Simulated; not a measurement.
## EuZn2Ge2: which magnetic order is lowest

Does EuZn2Ge2 prefer parallel or opposed moments?

Main program and level: unnamed code; PBEsol with U = 6 eV on Eu f; plane-wave spin-polarised DFT, collinear, default PAW files, self-consistent single point.

**1. The starting structure**

Symmetry: I4/mmm, No. 139, tetragonal system. The conventional cell has a = 4.298 Å, b = 4.298 Å, c = 10.610 Å, α = 90.00°, β = 90.00°, γ = 90.00°. Eu has 8 Ge at 3.29 Å and 8 Zn at 3.41 Å nearest. Nearest to Zn lie 4 Ge at 2.56 Å and 4 Zn at 3.04 Å and 4 Eu at 3.41 Å. Ge has 1 Ge at 2.52 Å and 4 Zn at 2.56 Å and 4 Eu at 3.29 Å nearest. Farther neighbours are not listed.

**2. Start 1: ferro +**

A self-consistent run from these starting moments shows which magnetic state they lead to.

All moments start parallel, the simplest order.

Input file input.yaml:

```yaml
crystal:
  lattice:
    - [-2.1492312549, 2.1492312549, 5.3051807397]
    - [2.1492312549, -2.1492312549, 5.3051807397]
    - [2.1492312549, 2.1492312549, -5.3051807397]
  atoms:
    - { symbol: Eu, position: [0.0, 0.0, 0.0], spin: 7.0 }
    - { symbol: Zn, position: [0.25, 0.75, 0.5] }
    - { symbol: Zn, position: [0.75, 0.25, 0.5] }
    - { symbol: Ge, position: [0.61866134, 0.61866134, 0.0] }
    - { symbol: Ge, position: [0.38133866, 0.38133866, 0.0] }
magnetization:
  spin_polarized: true
kpoints:
  mp_grid: { grid: [14, 14, 14] }
hamiltonian:
  xc: pbesol
  hubbard:
    sites: [{ species: Eu, l: f, u_eff: 6.0 }]
    projectors: ortho-atomic
scf:
  occupations: { method: fermi_dirac, width: 0.1 }
  lower_state_search: "off"
checkpoint:
  write: ground.run
  compress: false
  write_wavefunctions: false
  write_every: 100000
```

Launch:

```
dft run input.yaml --threads 4 --pin off --max-ram 8192MiB --backend cpu --events-out ev --progress --plain --runs-dir out
```

Numbers of over 12 decimals in the logs are rounded to 6 here.

What it wrote:

```text
basis.fft_grid_basis auto: the FFT boxes are laid along the combinations [[1, 0, 1], [0, 1, 1], [0, 0, 1]] of the cell's own vectors, 4.298, 4.298 and 6.114 Å long. The dense box has 30×30×45 points. Along the cell's own vectors, as sized, it would have 45×45×45, 2.25 times as many. Of the 16 symmetry operations that the crystal satisfies within crystal.symmetry.tolerance (time reversal apart; of a slab, those that k [...]
Engine: dft, aarch64-unknown-linux-gnu
Pseudopotentials: kind: paw
Pseudopotential: Eu, paw, valence charge 17, recommended cutoff 420 eV (normal), Eu.paw
Pseudopotential: Zn, paw, valence charge 12, recommended cutoff 420 eV (normal), Zn.paw
Pseudopotential: Ge, paw, valence charge 14, recommended cutoff 420 eV (normal), Ge.paw
Functional definition: PBEsol
  exchange = pbesol_x
  correlation = pbesol_c
Crystal: 5 atoms, lattice volume = 98.023 Å³
Basis set: ecut = 420 eV, 1897 PW (Γ), FFT grids on a1+a3, a2+a3, a3
Bands: 46, of which v1, the nominal top of the filled ones, is band 35 counted from 1 (34 counted from 0)
Symmetry: 16 space group operations
Space group: I4/mmm (ITA 139), of the structure as read, at distance tolerance 4.6e-5 Å
Magnetic group: BNS 139.531 (UNI 1191), of the structure as read, at distance tolerance 4.6e-5 Å
k-points: 244 of 2744
Non-local potential: Eu, projectors of the file, l = 0: 3, l = 1: 2, l = 2: 2, l = 3: 3
Non-local potential: Zn, projectors of the file, l = 0: 2, l = 1: 2, l = 2: 3, l = 3: 1
Non-local potential: Ge, projectors of the file, l = 0: 2, l = 1: 2, l = 2: 3, l = 3: 1
PAW form: soft (Blöchl's): semilocal exchange-correlation on the pseudo side does not see the compensation charge
PAW frozen core: Eu, regenerated for the run's functional, and the local potential with it (the file was generated under x = pbe(κ = 0.804, μ = 0.219515), c = pbe(β = 0.066725))
PAW frozen core: Zn, regenerated for the run's functional, and the local potential with it (the file was generated under x = pbe(κ = 0.804, μ = 0.219515), c = pbe(β = 0.066725))
PAW frozen core: Ge, regenerated for the run's functional, and the local potential with it (the file was generated under x = pbe(κ = 0.804, μ = 0.219515), c = pbe(β = 0.066725))
PAW one-centre angular grid: Eu, 590 points (default); XC on 64 Gauss nodes
PAW one-centre angular grid: Zn, 590 points (default); XC on 64 Gauss nodes
PAW one-centre angular grid: Ge, 590 points (default); XC on 64 Gauss nodes
Initial density: superposition of atomic densities (chi_scale 0.1, normalization cell)
Starting moments: Σ|m| = 7 μB on 1 of 5 sites
Initial wavefunctions: pseudopotential atomic-orbital guess
Functional: x = pbesol(κ = 0.804, μ = 0.123457), c = pbesol(β = 0.046)
SCF iter   1: F=—  HF=-23734.325075 eV  |F-HF|=—  |Δ(HF+E_count)|=         —  Δρ=2.10e-1 (↑2.10e-1 ↓1.58e-1)  dr2=7.02e0  dr2_m=2.97e1  M=7.416 μB ∫|m|=7.604 μB  β_m=1.00  ethr=3.10e-3  ⟨swp⟩=6.2  Hψ=88223  notcnv=0  defer=4
preconditioner: auto → Kerker (q_TF=auto, 2.573 Å⁻¹)  [metal: Δε(μ)=0.001 eV  Ē_g=15.505 eV  σ=0.100 eV  W_gap=0.00  n_scr=32 (ndim 8)  ℏωp=30.7 eV  f_vac=0.000  D(μ)=1.55/eV (n_scr^D=10)]
spin=Collinear: Kerker preconditioning applied to the charge; magnetization (m = ρ↑ − ρ↓) channel mixes plain (no charge-response kernel on spin).
SCF iter   2: F=—  HF=-23726.646554 eV  |F-HF|=—  |Δ(HF+E_count)|=    7.68e0  Δρ=3.95e-2 (↑3.95e-2 ↓1.92e-2)  dr2=2.06e0  dr2_m=5.82e-1  M=7.192 μB ∫|m|=7.373 μB  β_m=1.00  ethr=3.10e-3  ⟨swp⟩=3.1  Hψ=57873  notcnv=0  defer=1835
SCF iter   3: F=—  HF=-23729.228648 eV  |F-HF|=—  |Δ(HF+E_count)|=    2.58e0  Δρ=1.11e-2 (↑1.11e-2 ↓7.69e-3)  dr2=6.34e-1  dr2_m=1.08e-2  M=7.115 μB ∫|m|=7.268 μB  β_m=1.00  ethr=2.98e-3  ⟨swp⟩=2.8  Hψ=33132  notcnv=0  defer=1748
SCF iter   4: F=—  HF=-23731.890644 eV  |F-HF|=—  |Δ(HF+E_count)|=    2.66e0  Δρ=9.43e-3 (↑9.43e-3 ↓3.14e-3)  dr2=5.23e-2  dr2_m=2.42e-2  M=7.071 μB ∫|m|=7.209 μB  β_m=0.30  ethr=9.20e-4  ⟨swp⟩=3.8  Hψ=47377  notcnv=0  defer=1761
SCF iter   5: F=—  HF=-23733.723403 eV  |F-HF|=—  |Δ(HF+E_count)|=    1.83e0  Δρ=4.79e-3 (↑2.09e-3 ↓4.79e-3)  dr2=3.34e-2  dr2_m=3.89e-3  M=7.085 μB ∫|m|=7.219 μB  β_m=1.00  ethr=7.58e-5  ⟨swp⟩=2.7  Hψ=48105  notcnv=0  defer=1662
SCF iter   6: F=—  HF=-23734.425965 eV  |F-HF|=—  |Δ(HF+E_count)|=   7.03e-1  Δρ=2.53e-3 (↑2.31e-3 ↓2.53e-3)  dr2=1.38e-2  dr2_m=1.08e-3  M=7.077 μB ∫|m|=7.205 μB  β_m=1.00  ethr=4.85e-5  ⟨swp⟩=2.4  Hψ=42079  notcnv=0  defer=1662
SCF iter   7: F=—  HF=-23734.839468 eV  |F-HF|=—  |Δ(HF+E_count)|=   4.14e-1  Δρ=1.20e-2 (↑1.20e-2 ↓1.07e-3)  dr2=1.30e-1  dr2_m=2.90e-2  M=7.049 μB ∫|m|=7.174 μB  β_m=0.30  ethr=2.00e-5  ⟨swp⟩=3.1  Hψ=48544  notcnv=0  defer=1661
SCF iter   8: F=—  HF=-23734.911281 eV  |F-HF|=—  |Δ(HF+E_count)|=   7.18e-2  Δρ=7.32e-4 (↑7.32e-4 ↓5.55e-4)  dr2=5.29e-4  dr2_m=1.77e-4  M=7.078 μB ∫|m|=7.205 μB  β_m=1.00  ethr=2.00e-5  ⟨swp⟩=3.0  Hψ=46675  notcnv=0  defer=1663
SCF iter   9: F=—  HF=-23734.978068 eV  |F-HF|=—  |Δ(HF+E_count)|=   6.68e-2  Δρ=1.42e-3 (↑1.42e-3 ↓4.60e-4)  dr2=1.60e-3  dr2_m=4.84e-4  M=7.075 μB ∫|m|=7.202 μB  β_m=0.30  ethr=7.66e-7  ⟨swp⟩=2.9  Hψ=43152  notcnv=0  defer=1663
SCF iter  10: F=—  HF=-23735.009549 eV  |F-HF|=—  |Δ(HF+E_count)|=   3.15e-2  Δρ=4.24e-4 (↑2.09e-4 ↓4.24e-4)  dr2=1.65e-4  dr2_m=4.72e-5  M=7.078 μB ∫|m|=7.205 μB  β_m=1.00  ethr=7.66e-7  ⟨swp⟩=2.0  Hψ=38243  notcnv=0  defer=1663
SCF iter  11: F=—  HF=-23735.026207 eV  |F-HF|=—  |Δ(HF+E_count)|=   1.67e-2  Δρ=2.59e-4 (↑2.59e-4 ↓1.55e-4)  dr2=1.74e-5  dr2_m=3.54e-5  M=7.078 μB ∫|m|=7.204 μB  β_m=0.30  ethr=2.39e-7  ⟨swp⟩=2.1  Hψ=40009  notcnv=0  defer=1662
SCF iter  12: F=—  HF=-23735.034060 eV  |F-HF|=—  |Δ(HF+E_count)|=   7.85e-3  Δρ=1.73e-4 (↑1.60e-4 ↓1.73e-4)  dr2=2.14e-6  dr2_m=2.40e-5  M=7.078 μB ∫|m|=7.204 μB  β_m=0.30  ethr=2.52e-8  ⟨swp⟩=3.0  Hψ=48431  notcnv=0  defer=1662
Mixer restart at iter 12: flushing history
spin-set hold released at iteration 12 (settled: charge residual and site-moment steps within their bounds): the magnetisation degrees of freedom join the quasi-Newton model from the next iteration; the mixer history was flushed
SCF iter  13: F=—  HF=-23735.037983 eV  |F-HF|=—  |Δ(HF+E_count)|=   3.92e-3  Δρ=1.88e-4 (↑1.25e-4 ↓1.88e-4)  dr2=6.96e-6  dr2_m=2.11e-5  M=7.078 μB ∫|m|=7.204 μB  β_m=0.65  ethr=3.10e-9  ⟨swp⟩=3.0  Hψ=54261  notcnv=0  defer=1662
SCF iter  14: F=—  HF=-23735.041995 eV  |F-HF|=—  |Δ(HF+E_count)|=   4.01e-3  Δρ=2.97e-4 (↑2.97e-4 ↓7.57e-5)  dr2=3.81e-5  dr2_m=3.08e-5  M=7.077 μB ∫|m|=7.203 μB  β_m=0.57  ethr=3.10e-9  ⟨swp⟩=3.2  Hψ=55494  notcnv=0  defer=1661
SCF iter  15: F=—  HF=-23735.041976 eV  |F-HF|=—  |Δ(HF+E_count)|=   1.88e-5  Δρ=6.93e-5 (↑6.93e-5 ↓5.95e-5)  dr2=2.18e-7  dr2_m=3.68e-6  M=7.078 μB ∫|m|=7.203 μB  β_m=0.76  ethr=3.10e-9  ⟨swp⟩=2.5  Hψ=40967  notcnv=0  defer=1659
SCF iter  16: F=—  HF=-23735.041979 eV  |F-HF|=—  |Δ(HF+E_count)|=   3.36e-6  Δρ=3.50e-5 (↑3.50e-5 ↓1.13e-5)  dr2=5.64e-7  dr2_m=4.47e-7  M=7.078 μB ∫|m|=7.203 μB  β_m=0.87  ethr=1.45e-10  ⟨swp⟩=11.8  Hψ=106803  notcnv=0
SCF iter  17: F=—  HF=-23735.041979 eV  |F-HF|=—  |Δ(HF+E_count)|=   3.15e-8  Δρ=5.96e-6 (↑5.96e-6 ↓5.87e-6)  dr2=7.01e-8  dr2_m=3.68e-10  M=7.078 μB ∫|m|=7.203 μB  β_m=0.67  ethr=1.45e-10  ⟨swp⟩=1.6  Hψ=68172  notcnv=0
SCF iter  18: F=-23735.041979 eV  HF=-23735.041979 eV  |F-HF|=1.68e-9  |Δ(HF+E_count)|=   4.49e-8  Δρ=1.16e-6 (↑9.84e-7 ↓1.16e-6)  dr2=5.25e-9  dr2_m=3.79e-10  M=7.078 μB ∫|m|=7.203 μB  ethr=1.02e-10  ⟨swp⟩=3.1  Hψ=50544  notcnv=0
SCF 1 converged in 18 iterations: F = -23735.041979 eV  dr2 = 5.25e-9
  greatest PAW one-centre occupation: 1.000 electrons in one spin orbital (limit 2), on the Eu atom at site 0 (counted from 0), in its partial waves of l = 0
SCF converged after 18 iterations
Magnetization: 7.0778 μB (38.0389 up, 30.9611 down)
Absolute magnetization: 7.2071 μB (∫|ρ↑−ρ↓|, with the PAW one-centre terms)
Spin contamination: 0.0639 ħ² per cell (⟨S²⟩ above its minimum at these occupations)
Per-site moments (μB) at R_I (Å): [(6.937091, 1.357092), (-0.00528427, 1.056610), (-0.00528427, 1.056610), (-0.013196, 1.038708), (-0.013196, 1.038708)]
Free energy (F): -23735.041979 eV
Harris-Foulkes:  -23735.041979 eV  (|F-HF|=1.68e-9)
Internal energy: -23734.992131 eV  (E = F + TS)
E sigma→0 (E₀):  -23735.017055 eV
Entropy (-TS):   -0.049848 eV (-9.970 meV/atom)
Fermi energy:    11.698653 eV
--- Per-component energies (eV) ---
  E_band       = -109.930248
  E_kinetic    = 838.238232
  E_local      = -9447.022331  (includes V_loc(G=0)·N_el)
  E_nonlocal   = 2546.240959
  E_hartree    = 4024.554483
  E_xc         = -599.473501
  E_vxc        = -439.768613  (∫ρ·V_xc dr)
  E_hubbard    = 0.204291  (on-site DFT+U / exact-exchange correction)
  E_vhub       = -20.446377  (the Hubbard potential's part of the band-sum identity)
  E_paw        = -13824.290959  (= ΣΔE_a)
  E_vpaw       = -1636.281304  (= ΣTr[D̂ρ^β])
  E_aug_tail   = -0.000130  (compensation charges beyond the density's cutoff)
  E_ewald      = -7277.460588
  E_core_change = 4.017413  (= ΣΔE_core)
  E_smearing   = -0.049848  (= −TS)
  E_closure    = 0.000000  (closes the sum)
  Σ components = -23735.041979   (vs F -23735.041979, Δ=0.00e0)
Occupation matrices written to <dir>
```

It took 75 s on 4 threads of Arm Neoverse V1, shared host; peak memory 1.9 GiB; 4.7 min of CPU time.

Site moment by atom:

| atom | site moment (μB) |
| --- | --- |
| Eu1 | 6.94 |
| Zn2 | -0.01 |
| Zn3 | -0.01 |
| Ge4 | -0.01 |
| Ge5 | -0.01 |

The run ends ferromagnetic, with moments up to 6.94 μB.

**3. Order 2, typed as antiferro q=(0,0,1/2) +−**

Wavevectors q are in fractions of the reciprocal vectors of the first cell as typed.

Now an order with opposed moments, at the same cutoff and smearing.

The cell is doubled to 10 atoms to hold this order.

input.yaml, the sections that differ from step 2:

```yaml
crystal:
  lattice:
    - [-2.1492312549, 2.1492312549, 5.3051807397]
    - [2.1492312549, -2.1492312549, 5.3051807397]
    - [4.2984625098, 4.2984625098, -10.6103614794]
  atoms:
    - { symbol: Eu, position: [0.0, 0.0, 0.0], spin: 7.0 }
    - { symbol: Eu, position: [0.0, 0.0, 0.5], spin: -7.0 }
    - { symbol: Zn, position: [0.25, 0.75, 0.25] }
    - { symbol: Zn, position: [0.25, 0.75, 0.75] }
    - { symbol: Zn, position: [0.75, 0.25, 0.25] }
    - { symbol: Zn, position: [0.75, 0.25, 0.75] }
    - { symbol: Ge, position: [0.61866134, 0.61866134, 0.0] }
    - { symbol: Ge, position: [0.61866134, 0.61866134, 0.5] }
    - { symbol: Ge, position: [0.38133866, 0.38133866, 0.0] }
    - { symbol: Ge, position: [0.38133866, 0.38133866, 0.5] }
kpoints:
  mp_grid: { grid: [14, 14, 7] }
# magnetization, hamiltonian, scf, checkpoint: as in step 2
```

What it wrote:

```text
[...]
Crystal: 10 atoms, lattice volume = 196.045 Å³
Basis set: ecut = 420 eV, 3827 PW (Γ)
Bands: 92, of which v1, the nominal top of the filled ones, is band 69 counted from 1 (68 counted from 0)
Symmetry: 8 space group operations
[...]
k-points: 228 of 1372
[...]
Starting moments: Σ|m| = 14 μB on 2 of 10 sites
Starting magnetic order: antiferromagnet; a translation exchanges its spin sublattices: spin-degenerate at every k-point
[...]
SCF iter   1: F=—  HF=-47468.703428 eV  |F-HF|=—  |Δ(HF+E_count)|=         —  Δρ=1.86e-1 (↑1.86e-1 ↓1.86e-1)  dr2=1.41e1  dr2_m=5.95e1  M=0.000 μB ∫|m|=15.017 μB  β_m=1.00  ethr=3.10e-3  ⟨swp⟩=5.7  Hψ=81517  notcnv=0  defer=383
[...]
SCF iter  18: F=-47470.073999 eV  HF=-47470.073999 eV  |F-HF|=3.54e-9  |Δ(HF+E_count)|=   7.93e-8  Δρ=1.05e-6 (↑1.05e-6 ↓1.05e-6)  dr2=1.05e-8  dr2_m=6.87e-10  M=0.000 μB ∫|m|=14.280 μB  ethr=7.25e-11  ⟨swp⟩=3.1  Hψ=51560  notcnv=0
SCF 1 converged in 18 iterations: F = -47470.073999 eV  dr2 = 1.05e-8
[...]
SCF converged after 18 iterations
Magnetization: 0.0000 μB (69.0000 up, 69.0000 down)
Absolute magnetization: 14.2855 μB (∫|ρ↑−ρ↓|, with the PAW one-centre terms)
[...]
Per-site moments (μB) at R_I (Å): [(6.929286, 1.357092), (-6.929286, 1.357092), (-1.8481529589112624e-16, 1.056610), (-5.658193855046046e-17, 1.056610), (9.013808072999598e-18, 1.056610), (-2.611426833456471e-16, 1.056610), (0.00113608, 1.038708), (-0.00113608, 1.038708), (0.00113608, 1.038708), (-0.00113608, 1.038708)]
Free energy (F): -47470.073999 eV
[...]
Internal energy: -47469.971807 eV  (E = F + TS)
E sigma→0 (E₀):  -47470.022903 eV
Entropy (-TS):   -0.102192 eV (-10.219 meV/atom)
Fermi energy:    11.707319 eV
[...]
Occupation matrices written to <dir>
```

Wall time 2.4 min (4 threads); peak memory 5.5 GiB; 9.3 min of CPU time.

Site moment by atom:

| atom | site moment (μB) |
| --- | --- |
| Eu1 | 6.93 |
| Eu2 | -6.93 |
| Zn3 | 0.00 |
| Zn4 | 0.00 |
| Zn5 | 0.00 |
| Zn6 | 0.00 |
| Ge7 | 0.00 |
| Ge8 | 0.00 |
| Ge9 | 0.00 |
| Ge10 | 0.00 |

The run ends antiferromagnetic, with moments up to 6.93 μB, 0.996 meV an atom above the first run in free energy.

(Part 1 of 2 ends here.)

[Logs and program files are shortened in this print: banners, set-up blocks, solver, clock and traceback lines can be left out without a mark of their own.]

[Logs are printed without paths, hosts, clocks, repeated set-up lines and the standing remarks that a program may print on its own settings, such as how far it seeks lower states.]

[Hosts, paths, dates, database ids (printed as entryN), source tags and the programs' standing remarks are cut or masked in the printed files.]

[Where a cell is said to come from a database of computed structures, the database is the Materials Project.]
